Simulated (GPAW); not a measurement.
# Na K ELNES/XANES of Na on a Li site in Li2ZrN2 from DFT

Aim: near-edge spectra at the defect, next to it and farther off in Na on a Li site in Li2ZrN2.

Program: GPAW 26.7.0. Level of theory: X-ray absorption from dipole matrix elements to empty bands, plane-wave PAW PBE. Results are calculated unless marked as measured.

**1. Starting point**

The cell holds 20 atoms: 4 Zr, 8 N, 1 Na and 7 Li. Its edges and angles: a = 6.346 Å, b = 6.346 Å, c = 6.557 Å, α = 75.0°, β = 105.0°, γ = 62.2°. It derives from Li2ZrN2. Na on a Li site, neutral, in a 20-site supercell of Li2ZrN2.

**2. Relaxation**

Bond lengths around the absorber set the edge shape, so the atoms are relaxed before any spectrum.

File relax.py:

```python
import numpy as np
from ase import Atoms
from ase.parallel import parprint, paropen
from gpaw import GPAW, PW, FermiDirac, Mixer, MixerDif, setup_paths
from ase.optimize import BFGS

atoms = Atoms('Zr4N8NaLi7',
    cell=[[-1.63915324, 2.83909668, 5.43381109],
     [1.63915324, -2.83909668, 5.43381109],
     [6.55661294, 0, 0]],
    scaled_positions=[[0.9943301, 0.9971556, 0.9995813],
     [0.5, 0.5, 0],
     [0.9969962, 0.0023632, 0.4982005],
     [0.5, 0.5, 0.5],
     [0.4455135, 0.7763268, 0.1662205],
     [0.9448857, 0.2782191, 0.1666667],
     [0.4448857, 0.7782191, 0.6666667],
     [0.9448857, 0.2782191, 0.6666667],
     [0.553836, 0.2204492, 0.3363619],
     [0.0601022, 0.7184808, 0.3354368],
     [0.5528471, 0.2206463, 0.8357828],
     [0.0551143, 0.7217809, 0.8333333],
     [0.6444278, 0.9709962, 0.169167],
     [0.1415467, 0.47488, 0.1666667],
     [0.6415467, 0.97488, 0.6666667],
     [0.1415467, 0.47488, 0.6666667],
     [0.3527724, 0.0277413, 0.3269856],
     [0.8575693, 0.5267377, 0.3293915],
     [0.3559374, 0.0311907, 0.8365412],
     [0.8584533, 0.52512, 0.8333333]],
    pbc=True)
atoms.calc = GPAW(legacy_gpaw=True, mode=PW(450, force_complex_dtype=True), xc='PBE', setups={},
    kpts={'size': (3, 3, 3), 'gamma': True}, occupations=FermiDirac(0.08),
    charge=0, mixer=Mixer(0.1, 5, 50), maxiter=150,
    convergence={'density': 0.0001, 'eigenstates': 1e-6}, txt='relax.txt')
steps = []
opt = BFGS(atoms, logfile='-')
opt.attach(lambda: steps.append([atoms.get_potential_energy(), float(np.linalg.norm(atoms.get_forces(), axis=1).max())]))
done = opt.run(fmax=0.06, steps=35)
out = dict(done=bool(done), steps=steps, frac=atoms.get_scaled_positions().tolist())
import json
with paropen('out.json', 'w') as f:
    json.dump(out, f)
```

Launch:

```console
$ OMP_NUM_THREADS=1 mpirun -n 4 gpaw python relax.py
```

Numbers of over 12 decimals in the logs are rounded to 6 here.

Output:

```text
Input parameters:
  convergence: {density: 0.0001,
                eigenstates: 1e-06}
  kpts: {gamma: True,
         size: (3, 3, 3)}
  maxiter: 150
  mixer: {backend: pulay,
          beta: 0.1,
          method: separate,
          nmaxold: 5,
          weight: 50}
  mode: {ecut: 450.000000,
         force_complex_dtype: True,
         name: pw}
  occupations: {fixmagmom: False,
                name: fermi-dirac,
[...]
18 Li   -0.00779   -0.00125   -0.01410
 19 Li    0.00207   -0.00102   -0.00919
Step     Time          Energy          fmax
BFGS:    0 23:18:18     -123.226994        1.708009
BFGS:    1 23:18:40     -123.396774        1.184819
BFGS:    2 23:19:04     -123.583310        0.392659
BFGS:    3 23:19:22     -123.602768        0.338866
[...]
BFGS:   16 23:23:28     -122.933700        2.771557
BFGS:   17 23:23:56     -123.670385        0.044934
[key lines of the parts left out:]
Converged after 13 iterations.
Dipole moment: (-0.260384, 0.412811, 1.814027) |e|*Ang
Free energy:   -123.670385
Fermi level: 7.76168
```

Run time: 6.4 min. Hardware: 4 MPI ranks of Arm Neoverse V1, shared host; peak memory 0.34 GiB; 26 min of CPU time.

In 17 steps the energy fell by 443 meV (energies extrapolated to zero smearing) and the largest force to 0.045 eV/Å. Atom 13 (Na; the text counts from 1, the script from 0) is among those that moved most, by 0.14 Å.

**3. Ground state of the crystal**

A plain self-consistent run shows whether there is a gap, which decides the set-up of the core-hole run.

File scf.py:

```python
import numpy as np
from ase import Atoms
from ase.parallel import parprint, paropen
from gpaw import GPAW, PW, FermiDirac, Mixer, MixerDif, setup_paths
from gpaw.test import gen
setup_paths.insert(0, '.')
gen('Na', name='nch1s', xcname='PBE', corehole=(1, 0, 0), write_xml=True)
from gpaw.mpi import world
world.barrier()

atoms = Atoms('Zr4N8NaLi7',
    cell=[[-1.63915324, 2.83909668, 5.43381109],
     [1.63915324, -2.83909668, 5.43381109],
     [6.55661294, 0, 0]],
    scaled_positions=[[0.0023785, 0.0026245, 0.9981381],
     [0.5002599, 0.5049061, 0.9980102],
     [0.998067, 0.9967237, 0.5021617],
     [0.4983236, 0.4994265, 0.4995296],
     [0.431065, 0.768853, 0.1627137],
     [0.9445674, 0.2787914, 0.1663881],
     [0.4446948, 0.7820063, 0.6687838],
     [0.9502335, 0.2764067, 0.6686605],
     [0.5551797, 0.2274157, 0.3408036],
     [0.0675723, 0.715064, 0.3405915],
     [0.5532326, 0.2307027, 0.8231826],
     [0.0531777, 0.7229023, 0.8309348],
     [0.6278439, 0.9631284, 0.165537],
     [0.1437949, 0.4786643, 0.1655062],
     [0.6436901, 0.9772585, 0.6678008],
     [0.144388, 0.4763719, 0.6678016],
     [0.3475059, 0.031017, 0.3429982],
     [0.8736471, 0.5052311, 0.3428493],
     [0.3486362, 0.0328609, 0.8164055],
     [0.8586519, 0.5273463, 0.8317367]],
    pbc=True)
atoms.calc = calc = GPAW(legacy_gpaw=True, mode=PW(450, force_complex_dtype=True), xc='PBE', setups={12: 'nch1s'},
    kpts={'size': (4, 4, 3), 'gamma': True}, occupations=FermiDirac(0.05),
    charge=0, mixer=Mixer(0.1, 5, 50), maxiter=150,
    convergence={'density': 0.0001, 'eigenstates': 1e-6}, txt='scf.txt')
energy = atoms.get_potential_energy() + calc.get_reference_energy()
ef = calc.get_fermi_level()
out = dict(energy=energy, fermi=ef, forces=atoms.get_forces().tolist())
parprint(f'all-electron energy {energy:.4f} eV, Fermi level {ef:.4f} eV')
ev = np.array([[calc.get_eigenvalues(k, s) for k in range(len(calc.get_ibz_k_points()))] for s in range(calc.get_number_of_spins())])
out['homo'], out['lumo'], out['counts'] = ev[ev < ef].max(), ev[ev > ef].min(), sorted(set((ev < ef).sum((0, 2)).tolist()))
out['filled'] = (ev[:, 0] < ef).sum(1).tolist()
import json
with paropen('out.json', 'w') as f:
    json.dump(out, f)
```

Launch:

```console
$ OMP_NUM_THREADS=1 mpirun -n 4 gpaw python scf.py
```

Output:

```text
Input parameters:
  convergence: {density: 0.0001,
                eigenstates: 1e-06}
  kpts: {gamma: True,
         size: (4, 4, 3)}
  maxiter: 150
  mixer: {backend: pulay,
          beta: 0.1,
          method: separate,
          nmaxold: 5,
          weight: 50}
  mode: {ecut: 450.000000,
         force_complex_dtype: True,
         name: pw}
  occupations: {fixmagmom: False,
                name: fermi-dirac,
                width: 0.05}
  setups: {12: nch1s}
  xc: PBE

Initialize ...

[... PAW data sets ...]

Reference energy: -409266.182396  # eV

Spin-paired calculation

[... convergence settings ...]
Symmetries present (total): 1
  [... symmetry matrices ...]

48 k-points: 4 x 4 x 3 Monkhorst-Pack grid + [1/8,1/8,0.000000]
26 k-points in the irreducible part of the Brillouin zone
       k-points in crystal coordinates                weights
   0:     0.00000000    0.00000000    0.00000000          1/48
   1:     0.00000000    0.00000000    0.33333333          2/48
   2:     0.00000000    0.25000000   -0.33333333          2/48
   3:     0.00000000    0.25000000    0.00000000          2/48
   4:     0.00000000    0.25000000    0.33333333          2/48
   5:     0.00000000    0.50000000    0.00000000          1/48
   6:     0.00000000    0.50000000    0.33333333          2/48
   7:     0.25000000   -0.25000000   -0.33333333          2/48
   8:     0.25000000   -0.25000000    0.00000000          2/48
   9:     0.25000000   -0.25000000    0.33333333          2/48
          ...
  25:     0.50000000    0.50000000    0.33333333          2/48

Wave functions: Plane wave expansion
  Cutoff energy: 450.000 eV
  Number of coefficients (min, max): 4346, 4398
  Pulay-stress correction: 0.000000 eV/Ang^3 (de/decut=0.000000)
  Using FFTW library
  Wavefunction extrapolation:
    Improved wavefunction reuse through dual PAW basis

Occupation numbers: Fermi-Dirac:
  width: 0.0500  # eV

Eigensolver
   Davidson(niter=2)

Densities:
  Coarse grid: 32*32*35 grid
  Fine grid: 64*64*70 grid
  Total Charge: 0.000000

Density mixing:
  Method: separate
  Backend: pulay
  Linear mixing parameter: 0.1
  old densities: 5
  Width of damping distribution: 1.1
  Damping of long wavelength oscillations: 50

[... Hamiltonian set-up ...]
Number of atoms: 20
Number of atomic orbitals: 119
Number of bands in calculation: 66
Number of valence electrons: 102
Bands to converge: occupied

... initialized

Initializing position-dependent things.

Density initialized from atomic densities
Creating initial wave functions:
  66 bands from LCAO basis set

                 Zr

            Nai     Lii
          N       N

            N       N    Zr
             N  Zr   N

               N       N
            Lii     Lii

                         Zr

Atomic positions and initial magnetic moments

Positions:
   0 Zr     6.544808   -0.000698    0.027185    ( 0.0000,  0.0000,  0.0000)
   1 Zr     6.551182   -0.013191    5.461882    ( 0.0000,  0.0000,  0.0000)
   2 Zr     3.290278    0.003814   10.839316    ( 0.0000,  0.0000,  0.0000)
   3 Zr     3.277030   -0.003131    5.421586    ( 0.0000,  0.0000,  0.0000)
   4 N      1.620537   -0.959013    6.520128    ( 0.0000,  0.0000,  0.0000)
   5 N     -0.000367    1.890202    6.647501    ( 0.0000,  0.0000,  0.0000)
   6 N      4.937862   -0.957660    6.665662    ( 0.0000,  0.0000,  0.0000)
[...]
17 Li     1.644040    1.045969    7.492564    ( 0.0000,  0.0000,  0.0000)
  18 Li     4.835251    0.896517    2.072983    ( 0.0000,  0.0000,  0.0000)
  19 Li     4.910315    0.940609    7.531252    ( 0.0000,  0.0000,  0.0000)

Unit cell:
           periodic     x           y           z      points  spacing
  1. axis:    yes   -1.639153    2.839097    5.433811    32     0.1573
  2. axis:    yes    1.639153   -2.839097    5.433811    32     0.1573
  3. axis:    yes    6.556613    0.000000    0.000000    35     0.1622

  Lengths:   6.346148   6.346148   6.556613
  Angles:   75.031317 104.968683  62.206526

Effective grid spacing dv^(1/3) = 0.1781

iter:   1  -138.898181
iter:   2  -130.415882   -0.42  -0.79
iter:   3  -123.726764   +0.09  -0.91
iter:   4  -123.813127   -1.11  -1.31
iter:   5  -124.342365   -1.49  -1.35
iter:   6  -124.021712   -0.72  -1.55
iter:   7  -123.864572   -2.08  -1.83
iter:   8  -123.698394   -1.92  -1.94
iter:   9  -123.698042   -2.78  -2.61
iter:  10  -123.699927c  -2.78  -2.81
iter:  11  -123.697736c  -4.10  -2.81
iter:  12  -123.696852c  -4.19  -3.09
iter:  13  -123.696954c  -5.37  -3.38
iter:  14  -123.696932c  -5.54  -3.43
iter:  15  -123.696909c  -5.40  -3.67
iter:  16  -123.696919c  -6.18c -3.92
iter:  17  -123.696913c  -6.23c -4.17c

Converged after 17 iterations.

Dipole moment: (-0.260534, 0.413049, 1.812529) |e|*Ang

Energy contributions relative to reference atoms: (reference = -409266.182396)

Kinetic:       +107.183373
Potential:      -96.222629
External:        +0.000000
XC:            -134.820729
Entropy (-ST):   -0.000000
Local:           +0.163072
SIC:             +0.000000
--------------------------
Free energy:   -123.696913
Extrapolated:  -123.696913

Showing only first 2 kpts
 Kpt  Band  Eigenvalues  Occupancy
  0    49      6.87679    2.00000
  0    50      6.88984    2.00000
  0    51      8.62417    0.00000
  0    52      8.72511    0.00000

  1    49      6.33598    2.00000
  1    50      6.68717    2.00000
  1    51      9.12714    0.00000
  1    52      9.51153    0.00000

Fermi level: 7.76028

Gap: 1.734 eV
Transition (v -> c):
  (s=0, k=0, n=50, [0.00, 0.00, 0.00]) -> (s=0, k=0, n=51, [0.00, 0.00, 0.00])
No difference between direct/indirect transitions

Forces in eV/Ang:
  0 Zr    0.00854   -0.00805   -0.00072
  1 Zr   -0.00350    0.01246   -0.00122
  2 Zr   -0.01434   -0.00658    0.02541
  3 Zr   -0.00062    0.00135   -0.03038
  4 N    -0.00362   -0.00690   -0.00899
  5 N     0.00005    0.00190    0.00549
  6 N     0.00414   -0.00045    0.01257
[...]
17 Li    0.00299    0.00263    0.00183
 18 Li   -0.00576   -0.00006   -0.01365
 19 Li    0.00167   -0.00095   -0.00907
Scalar-relativistic atomic PBE calculation for Na (Sodium, Z=11)
Core hole in 1s state (1s occupation: 2.0)
450 radial gridpoints.
|------------------------------------------------|
|------------------------------------------------|
[... the atom generator's iteration count ...]

Energy contributions:
-------------------------
Kinetic:     +162.450211
XC:           -14.303683
Potential:   -310.527477
-------------------------
Total:       -162.380949

state      eigenvalue         ekin         rmax
-----------------------------------------------
1s^2.0 :   -37.985341    56.398851        0.093
2s^2.0 :    -2.085503     6.845256        0.607
2p^6.0 :    -1.053663     5.936542        0.542
3s^1.0 :    -0.100834     0.342748        3.323
3p^0.0 :    -0.027321     0.152607        4.916
-----------------------------------------------
(units: Bohr and Hartree)

Generating PAW setup
Kinetic energy of the core from tauc = 126.685197
Cutoffs:
rc(s)=2.270
rc(p)=2.300
rc(d)=2.340
rc(vbar)=2.330
rc(comp)=2.230
rc(nct)=2.340

Kinetic energy of the core states: 126.488213
Charge: 0.0
Core electrons: 4.0
Valence electrons: 7.0
Pseudo-core charge: 0.139464
Shape function alpha=2.011
Pseudo-electron charge 1.878602
state    eigenvalue         norm
--------------------------------
3s(1) :    -0.100834     0.998235
*s    :     0.899166
2p(6) :    -1.053663     0.123484
3p(0) :    -0.027321     0.995261
*d    :     0.000000
--------------------------------

Diagonalizing with gridspacing h=0.050

state   all-electron     PAW
-------------------------------
3s:      -0.100834    -0.100842
2p:      -1.053663    -1.053929
*d:                    0.024241
*f:                    0.059215
-------------------------------
all-electron energy -409389.8793 eV, Fermi level 7.7603 eV
```

Elapsed: 73 s, on 4 MPI ranks; peak memory 0.36 GiB.

The mesh shows a gap of 1.73 eV. The excited electron is kept all the same, which keeps the cell neutral.

**4. Cell without a hole, the energy reference**

The photon energy needs a difference of total energies, so the cell and mesh of the coming hole run are first run without a hole.

Changes to scf.py since step 3:

```diff
@@ -36,3 +36,3 @@
 atoms.calc = calc = GPAW(legacy_gpaw=True, mode=PW(450, force_complex_dtype=True), xc='PBE', setups={12: 'nch1s'},
-    kpts={'size': (4, 4, 3), 'gamma': True}, occupations=FermiDirac(0.05),
+    kpts={'size': (3, 3, 3), 'gamma': True}, occupations=FermiDirac(0.02),
     charge=0, mixer=Mixer(0.1, 5, 50), maxiter=150,
```

Output:

```text
Input parameters:
  convergence: {density: 0.0001,
                eigenstates: 1e-06}
  kpts: {gamma: True,
         size: (3, 3, 3)}
  maxiter: 150
  mixer: {backend: pulay,
          beta: 0.1,
          method: separate,
          nmaxold: 5,
          weight: 50}
  mode: {ecut: 450.000000,
         force_complex_dtype: True,
         name: pw}
  occupations: {fixmagmom: False,
                name: fermi-dirac,
[...]
3s(1) :    -0.100834     0.998235
*s    :     0.899166
2p(6) :    -1.053663     0.123484
3p(0) :    -0.027321     0.995261
*d    :     0.000000
--------------------------------

Diagonalizing with gridspacing h=0.050

state   all-electron     PAW
-------------------------------
3s:      -0.100834    -0.100842
2p:      -1.053663    -1.053929
*d:                    0.024241
*f:                    0.059215
-------------------------------
all-electron energy -409389.8526 eV, Fermi level 7.5709 eV
[key lines of the parts left out:]
Converged after 17 iterations.
Dipole moment: (-0.261561, 0.413052, 1.812994) |e|*Ang
Free energy:   -123.670200
Fermi level: 7.57087
```

Elapsed: 45 s, on 4 MPI ranks; peak memory 0.33 GiB.

Reference energy: -409389.853 eV with the cores included.

[end of part 1 of 3]

[Banner, clock and machine lines of the logs are left out without a mark of their own.]

[Logs are printed without paths, hosts, clocks, repeated set-up lines and the standing remarks that a program may print on its own settings, such as how far it seeks lower states.]

[Hosts, paths, dates, database ids (printed as entryN), source tags and the programs' standing remarks are cut or masked in the printed files.]

[Lists of maxima count a maximum above −3 eV only where it reaches 4 % of the highest in the window and stands out from its surroundings by 2 % of it (1.5 % where it reaches 55 %); shoulders and weaker maxima are passed over, and of the rest the first, up to two pre-edge ones and the few strongest are named.]
